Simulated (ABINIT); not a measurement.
Planning a run of ABINIT 10.8.3 on SnS2 (Berndtite-2T). The input:

```
acell 3*1.0 Angstrom
rprim 
  3.639000000016 -0.000000000004 0.000000000000
  -1.819500000005 3.151466444388 0.000000000000
  0.000000000000 0.000000000000 5.868000000000
ntypat 2
znucl 50 16
natom 3
typat 1 2 2
xred 
  0.000000000000 0.000000000000 0.000000000000
  0.333333333333 0.666666666667 0.250000000000
  0.666666666667 0.333333333333 0.750000000000
pp_dirpath "pseudos"
pseudos "Sn.upf, S.upf"
ecut 38
nspinor 2
ngkpt 3 3 2
nshiftk 1
shiftk 0 0 0
kptopt 1
chksymbreak 0
iscf -2
irdden 1
istwfk *1
nband 322
nbdbuf 28
tolwfr 1e-09
nstep 60
prtvol 0
indata_prefix "in"
outdata_prefix "out"
tmpdata_prefix "tmp"
```

The database entry behind the starting cell differs from later determinations by our own check (c about 0.5 % short), so it need not match the best structure at ambient conditions.

```sh
OMP_NUM_THREADS=1 mpirun -n 6 abinit run.abi > log
```

How long will it take on 6 MPI ranks of AMD EPYC 9B45 (Zen 5), shared host, and how much memory?

It took 2.9 min; on shared hardware allow 86 s to 5.8 min. Peak host memory was 0.76 GiB.

[Paths, hosts, dates, memory and timing lines, banners, echoed tables and standing remarks are left out of the program output.]

[Logs are printed without paths, hosts, clocks, repeated set-up lines and the standing remarks that a program may print on its own settings, such as how far it seeks lower states.]

[Runs of the session that timed out or met a known fault of the program may be left out.]

[Hosts, paths, dates, database ids (printed as entryN), source tags and the programs' standing remarks are cut or masked in the printed files.]

[G0W0 gaps are taken among the corrected bands and points alone; a level outside them can change the order at an edge.]

[Where the unnamed code stands beside ABINIT at settings called matched, ABINIT's density can come from a denser mesh and the files from another edition; pairs whose starting gaps differed by over 0.03 eV were left out, so agreement reads better than it is.]
